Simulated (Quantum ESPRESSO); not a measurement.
# Grüneisen parameters and expansion of KBr (Fm-3m), part 3 of 8

Wanted: mode Grüneisen parameters of KBr and a free-energy fit over volumes.

Experimental results on record:
- volume expansion coefficient 116.1 1e-6/K and heat capacity C_P per formula unit 52.3 J/mol/K near room temperature (given in “High-Throughput Prediction of Finite-Temperature Properties using the Quasi-Harmonic Approximation”, 2016, arXiv:1603.06924)
- volume expansion coefficient 117.6 1e-6/K near room temperature (given in “Descriptors for thermal expansion in solids”, 2017, arXiv:1701.03966)

Quantum ESPRESSO 7.5; DFT PBE, scalar-relativistic, plane waves, GBRV ultrasoft pseudopotentials.

So far. Step 2 (A first coarse run): The start is under 0.15 GPa at this level and looks like an insulator or semiconductor on this mesh. Step 3 (Relaxation): After the last step pw.x solved the final cell once more on a basis chosen for it, which moves the energy without moving the atoms.

**4. Ground state at this cell**

A tight ground state at this cell gives the energy of this member; its pressure is the stress at this cutoff, which can carry an offset from the finite basis.

scf.in

```
&CONTROL
  calculation = 'scf'
  prefix      = 'x'
  outdir      = './tmp'
  pseudo_dir  = './pseudo'
  tprnfor     = .true.
  tstress     = .true.
/
&SYSTEM
  ibrav       = 0
  nat         = 2
  ntyp        = 2
  ecutwfc     = 40.0
  ecutrho     = 240.0
  occupations = 'fixed'
  nbnd        = 10
/
&ELECTRONS
  conv_thr         = 1.0d-12
  mixing_beta      = 0.7
  electron_maxstep = 100
/
ATOMIC_SPECIES
 K      39.0983  K.upf
 Br     79.9040  Br.upf
CELL_PARAMETERS angstrom
     0.000000000    3.308274225    3.308274225
     3.308274225    0.000000000    3.308274225
     3.308274225    3.308274225    0.000000000
ATOMIC_POSITIONS crystal
 K      0.000000000   0.000000000   0.000000000
 Br     0.500000000   0.500000000   0.500000000
K_POINTS automatic
 8 8 8 0 0 0
```

Run with:

```bash
> OMP_NUM_THREADS=1 mpirun -n 4 pw.x -nk 4 -in scf.in > scf.out
```

Output:

```text
[banner, memory and clock lines left out]
Program PWSCF v.7.5

     Message from routine setup:
     using ibrav=0 with symmetry is DISCOURAGED, use correct ibrav instead

     G-vector sticks info

     bravais-lattice index     =            0
     lattice parameter (alat)  =       8.8413  a.u.
     unit-cell volume          =     488.6874 (a.u.)^3
     number of atoms/cell      =            2
     number of atomic types    =            2
     number of electrons       =        16.00
     number of Kohn-Sham states=           10
     kinetic-energy cutoff     =      40.0000  Ry
     charge density cutoff     =     240.0000  Ry
     scf convergence threshold =      1.0E-12
     mixing beta               =       0.7000
     number of iterations used =            8  plain     mixing
     Exchange-correlation=  SLA  PW   PBX  PBC
                           (   1   4   3   4   0   0   0)

     celldm(1)=   8.841285  celldm(2)=   0.000000  celldm(3)=   0.000000
     celldm(4)=   0.000000  celldm(5)=   0.000000  celldm(6)=   0.000000

     crystal axes: (cart. coord. in units of alat)
               a(1) = (   0.000000   0.707107   0.707107 )
               a(2) = (   0.707107   0.000000   0.707107 )
               a(3) = (   0.707107   0.707107   0.000000 )

     reciprocal axes: (cart. coord. in units 2 pi/alat)
               b(1) = ( -0.707107  0.707107  0.707107 )
               b(2) = (  0.707107 -0.707107  0.707107 )
               b(3) = (  0.707107  0.707107 -0.707107 )

     PseudoPot. # 1 for K  read from file:
     ./pseudo/K.upf
     Pseudo is Ultrasoft + core correction, Zval =  9.0
     Using radial grid of  841 points,  6 beta functions with:
                l(1) =   0
                l(2) =   0
                l(3) =   1
                l(4) =   1
                l(5) =   2
                l(6) =   2
     Q(r) pseudized with  6 coefficients,  rinner =    1.500   1.500   1.500
                                                       1.500   1.500

     PseudoPot. # 2 for Br read from file:
     ./pseudo/Br.upf
     Pseudo is Ultrasoft + core correction, Zval =  7.0
     Using radial grid of  879 points,  6 beta functions with:
                l(1) =   0
                l(2) =   0
                l(3) =   1
                l(4) =   1
                l(5) =   2
                l(6) =   2
     Q(r) pseudized with  8 coefficients,  rinner =    1.100   1.100   1.100
                                                       1.100   1.100

     atomic species   valence    mass     pseudopotential
     K                 9.00    39.09830     K ( 1.00)
     Br                7.00    79.90400     Br( 1.00)

     48 Sym. Ops., with inversion, found

   Cartesian axes

     site n.     atom                  positions (alat units)
         1        K      tau(   1) = (   0.0000000   0.0000000   0.0000000  )
         2        Br     tau(   2) = (   0.7071068   0.7071068   0.7071068  )

     number of k points=    29
                       cart. coord. in units 2pi/alat
        k(    1) = (   0.0000000   0.0000000   0.0000000), wk =   0.0039062
        k(    2) = (   0.0883883   0.0883883  -0.0883883), wk =   0.0312500
        k(    3) = (   0.1767767   0.1767767  -0.1767767), wk =   0.0312500
        k(    4) = (   0.2651650   0.2651650  -0.2651650), wk =   0.0312500
        k(    5) = (  -0.3535534  -0.3535534   0.3535534), wk =   0.0156250
        k(    6) = (   0.1767767   0.0000000   0.0000000), wk =   0.0234375
        k(    7) = (   0.2651650   0.0883883  -0.0883883), wk =   0.0937500
        k(    8) = (   0.3535534   0.1767767  -0.1767767), wk =   0.0937500
        k(    9) = (  -0.2651650  -0.4419417   0.4419417), wk =   0.0937500
        k(   10) = (  -0.1767767  -0.3535534   0.3535534), wk =   0.0937500
        k(   11) = (  -0.0883883  -0.2651650   0.2651650), wk =   0.0937500
        k(   12) = (   0.0000000  -0.1767767   0.1767767), wk =   0.0468750
        k(   13) = (   0.3535534   0.0000000   0.0000000), wk =   0.0234375
        k(   14) = (   0.4419417   0.0883883  -0.0883883), wk =   0.0937500
        k(   15) = (  -0.1767767  -0.5303301   0.5303301), wk =   0.0937500
        k(   16) = (  -0.0883883  -0.4419417   0.4419417), wk =   0.0937500
[...]
k(   22) = (   0.3535534   0.1767767   0.0000000), wk =   0.0937500
        k(   23) = (  -0.2651650  -0.4419417   0.6187184), wk =   0.1875000
        k(   24) = (  -0.1767767  -0.3535534   0.5303301), wk =   0.0937500
        k(   25) = (  -0.1767767  -0.5303301   0.7071068), wk =   0.0937500
        k(   26) = (  -0.0883883  -0.4419417   0.6187184), wk =   0.1875000
        k(   27) = (   0.0000000  -0.3535534   0.5303301), wk =   0.0937500
        k(   28) = (  -0.7071068   0.1767767  -0.0000000), wk =   0.0468750
        k(   29) = (  -0.7071068   0.3535534   0.0000000), wk =   0.0234375

     Dense  grid:    30731 G-vectors     FFT dimensions: (  45,  45,  45)

     Smooth grid:    16625 G-vectors     FFT dimensions: (  36,  36,  36)

     Check: negative core charge=   -0.000001

     Initial potential from superposition of free atoms

     starting charge      15.4966, renormalised to      16.0000
     Starting wfcs are   12 randomized atomic wfcs

     per-process dynamical memory:    45.9 Mb

     Self-consistent Calculation

     iteration #  1     ecut=    40.00 Ry     beta= 0.70
     Davidson diagonalization with overlap
     ethr =  1.00E-02,  avg # of iterations =  5.5

     Threshold (ethr) on eigenvalues was too large:
     Diagonalizing with lowered threshold

     Davidson diagonalization with overlap
     ethr =  6.11E-04,  avg # of iterations =  3.5

     total energy              =    -104.06294928 Ry
     estimated scf accuracy    <       0.09047822 Ry

     iteration #  2     ecut=    40.00 Ry     beta= 0.70
     Davidson diagonalization with overlap
     ethr =  5.65E-04,  avg # of iterations =  2.6

     total energy              =    -104.09187911 Ry
     estimated scf accuracy    <       0.00945671 Ry

     iteration #  3     ecut=    40.00 Ry     beta= 0.70
     Davidson diagonalization with overlap
     ethr =  5.91E-05,  avg # of iterations =  8.4

     total energy              =    -104.09442408 Ry
     estimated scf accuracy    <       0.00066686 Ry

     iteration #  4     ecut=    40.00 Ry     beta= 0.70
     Davidson diagonalization with overlap
     ethr =  4.17E-06,  avg # of iterations =  6.6

     total energy              =    -104.09483233 Ry
     estimated scf accuracy    <       0.00009688 Ry

     iteration #  5     ecut=    40.00 Ry     beta= 0.70
     Davidson diagonalization with overlap
     ethr =  6.05E-07,  avg # of iterations =  3.7

     total energy              =    -104.09487645 Ry
     estimated scf accuracy    <       0.00004328 Ry

     iteration #  6     ecut=    40.00 Ry     beta= 0.70
     Davidson diagonalization with overlap
     ethr =  2.71E-07,  avg # of iterations =  2.1

     total energy              =    -104.09487684 Ry
     estimated scf accuracy    <       0.00000648 Ry

     iteration #  7     ecut=    40.00 Ry     beta= 0.70
     Davidson diagonalization with overlap
     ethr =  4.05E-08,  avg # of iterations =  4.2

     total energy              =    -104.09488038 Ry
     estimated scf accuracy    <       0.00000034 Ry

     iteration #  8     ecut=    40.00 Ry     beta= 0.70
     Davidson diagonalization with overlap
     ethr =  2.14E-09,  avg # of iterations =  5.1

     total energy              =    -104.09488069 Ry
     estimated scf accuracy    <          7.4E-09 Ry

     iteration #  9     ecut=    40.00 Ry     beta= 0.70
     Davidson diagonalization with overlap
     ethr =  4.61E-11,  avg # of iterations =  7.1

     total energy              =    -104.09488070 Ry
     estimated scf accuracy    <          2.1E-10 Ry

     iteration # 10     ecut=    40.00 Ry     beta= 0.70
     Davidson diagonalization with overlap
     ethr =  1.34E-12,  avg # of iterations =  6.6

     total energy              =    -104.09488070 Ry
     estimated scf accuracy    <          4.3E-10 Ry

     iteration # 11     ecut=    40.00 Ry     beta= 0.70
     Davidson diagonalization with overlap
     ethr =  1.34E-12,  avg # of iterations =  2.1

     total energy              =    -104.09488070 Ry
     estimated scf accuracy    <          4.4E-12 Ry

     iteration # 12     ecut=    40.00 Ry     beta= 0.70
     Davidson diagonalization with overlap
     ethr =  1.00E-13,  avg # of iterations =  4.9

     End of self-consistent calculation

          k = 0.0000 0.0000 0.0000 (  2085 PWs)   bands (ev):

   -26.7568 -11.2377 -10.2258 -10.2258 -10.2258   1.0461   1.0461   1.0461
     5.4602   8.6568

          k = 0.0884 0.0884-0.0884 (  2088 PWs)   bands (ev):

   -26.7560 -11.2680 -10.2267 -10.2267 -10.1851   0.8260   0.9947   0.9947
     5.8491   8.5542

          k = 0.1768 0.1768-0.1768 (  2085 PWs)   bands (ev):

   -26.7541 -11.3337 -10.2284 -10.2284 -10.0954   0.3840   0.8760   0.8760
     6.7062   8.5316

          k = 0.2652 0.2652-0.2652 (  2072 PWs)   bands (ev):

   -26.7522 -11.3912 -10.2300 -10.2300 -10.0129   0.0193   0.7638   0.7638
     7.4010   8.9247

          k =-0.3536-0.3536 0.3536 (  2060 PWs)   bands (ev):

   -26.7515 -11.4131 -10.2305 -10.2305  -9.9804  -0.1167   0.7191   0.7191
     7.6195   9.2579

          k = 0.1768 0.0000 0.0000 (  2077 PWs)   bands (ev):

   -26.7558 -11.2702 -10.2306 -10.2306 -10.1746   0.7545   0.9946   0.9946
     5.9480   8.2624

          k = 0.2652 0.0884-0.0884 (  2071 PWs)   bands (ev):

   -26.7543 -11.3071 -10.2347 -10.2325 -10.1219   0.4531   0.8894   0.9122
     6.6132   8.0783

          k = 0.3536 0.1768-0.1768 (  2102 PWs)   bands (ev):

   -26.7524 -11.3527 -10.2372 -10.2357 -10.0590   0.1452   0.7472   0.8011
     7.3842   8.3675

          k =-0.2652-0.4419 0.4419 (  2082 PWs)   bands (ev):

   -26.7512 -11.3808 -10.2406 -10.2353 -10.0169  -0.0267   0.6682   0.7255
     7.7502   9.0154

          k =-0.1768-0.3536 0.3536 (  2083 PWs)   bands (ev):

   -26.7515 -11.3789 -10.2447 -10.2310 -10.0190   0.0042   0.6923   0.7249
     7.7126   8.9501

          k =-0.0884-0.2652 0.2652 (  2083 PWs)   bands (ev):

   -26.7530 -11.3479 -10.2436 -10.2268 -10.0650   0.2302   0.8002   0.8037
     7.1967   8.4318

          k = 0.0000-0.1768 0.1768 (  2079 PWs)   bands (ev):

   -26.7549 -11.3021 -10.2360 -10.2250 -10.1334   0.5648   0.9120   0.9350
     6.3755   8.3657

          k = 0.3536 0.0000 0.0000 (  2085 PWs)   bands (ev):

   -26.7533 -11.2847 -10.2429 -10.2429 -10.1400   0.3498   0.8860   0.8860
     6.9200   7.5887

          k = 0.4419 0.0884-0.0884 (  2081 PWs)   bands (ev):

   -26.7518 -11.2799 -10.2495 -10.2472 -10.1418   0.2284   0.7656   0.8146
     7.4404   7.6601

          k =-0.1768-0.5303 0.5303 (  2092 PWs)   bands (ev):

   -26.7507 -11.2948 -10.2642 -10.2458 -10.1121   0.1729   0.5900   0.7411
[...]
k =-0.0884-0.4419 0.4419 (  2090 PWs)   bands (ev):

   -26.7506 -11.3201 -10.2735 -10.2390 -10.0729   0.1489   0.5318   0.7070
[...]
k = 0.0000-0.3536 0.3536 (  2085 PWs)   bands (ev):

[...]
k = 0.5303-0.0000 0.0000 (  2084 PWs)   bands (ev):

[...]
k =-0.0884-0.6187 0.6187 (  2095 PWs)   bands (ev):

[...]
k = 0.0000-0.5303 0.5303 (  2097 PWs)   bands (ev):

[...]
k =-0.7071 0.0000 0.0000 (  2100 PWs)   bands (ev):

[...]
k = 0.3536 0.1768 0.0000 (  2078 PWs)   bands (ev):

   -26.7528 -11.3186 -10.2491 -10.2331 -10.0966   0.2661   0.8063   0.8093
     7.2665   7.9268

          k =-0.2652-0.4419 0.6187 (  2086 PWs)   bands (ev):

   -26.7513 -11.3290 -10.2581 -10.2393 -10.0724   0.1376   0.6577   0.7262
     7.8591   8.3650

          k =-0.1768-0.3536 0.5303 (  2092 PWs)   bands (ev):

   -26.7507 -11.3329 -10.2590 -10.2449 -10.0626   0.0964   0.5865   0.6935
     8.0472   8.8370

          k =-0.1768-0.5303 0.7071 (  2085 PWs)   bands (ev):

   -26.7507 -11.2528 -10.2625 -10.2620 -10.1566   0.2270   0.7038   0.7046
     7.4989   8.2066

          k =-0.0884-0.4419 0.6187 (  2094 PWs)   bands (ev):

   -26.7501 -11.2556 -10.2840 -10.2644 -10.1309   0.2964   0.5111   0.6612
     7.8863   8.8776

          k = 0.0000-0.3536 0.5303 (  2095 PWs)   bands (ev):

   -26.7503 -11.2883 -10.2807 -10.2531 -10.0982   0.2431   0.5148   0.6640
     8.3401   8.5073

          k =-0.7071 0.1768-0.0000 (  2098 PWs)   bands (ev):

   -26.7499 -11.1929 -10.3059 -10.2682 -10.1929   0.3017   0.6375   0.6664
     7.3433   8.6750

          k =-0.7071 0.3536 0.0000 (  2120 PWs)   bands (ev):

   -26.7499 -11.2377 -10.2873 -10.2873 -10.1314   0.4658   0.4658   0.5173
     8.4296   8.4297

     highest occupied, lowest unoccupied level (ev):     1.0461    5.4602

!    total energy              =    -104.09488070 Ry
     estimated scf accuracy    <          3.7E-14 Ry

     The total energy is the sum of the following terms:
     one-electron contribution =     -29.69022751 Ry
     hartree contribution      =      19.52957262 Ry
     xc contribution           =     -35.28340823 Ry
     ewald contribution        =     -58.65081759 Ry

     convergence has been achieved in  12 iterations

     Forces acting on atoms (cartesian axes, Ry/au):

     atom    1 type  1   force =    -0.00000000    0.00000000   -0.00000000
     atom    2 type  2   force =     0.00000000   -0.00000000    0.00000000

     Total force =     0.000000     Total SCF correction =     0.000000

     Computing stress (Cartesian axis) and pressure

          total   stress  (Ry/bohr**3)                   (kbar)     P=        0.25
   0.00000171   0.00000000   0.00000000            0.25        0.00        0.00
  -0.00000000   0.00000171  -0.00000000           -0.00        0.25       -0.00
   0.00000000  -0.00000000   0.00000171            0.00       -0.00        0.25

     XML data file, charge density, pseudopotentials, collected wavefunctions
```

The job ended after 6.4 s (4 MPI ranks of Arm Neoverse V2, shared host; 25 s of CPU time).

Numbers from this step:

```
pressure : 0.02500 GPa
```

On a basis chosen for the relaxed cell the pressure is 0.025 GPa, small enough for phonons.

(Part 3 of 8 ends here.)

[Logs are printed without paths, hosts, clocks, repeated set-up lines and the standing remarks that a program may print on its own settings, such as how far it seeks lower states.]

[Hosts, paths, dates, database ids (printed as entryN), source tags and the programs' standing remarks are cut or masked in the printed files.]

[A step with changed settings may run another functional than the one named; its input shows which.]

[Of the runs on displaced cells, only some may be shown.]
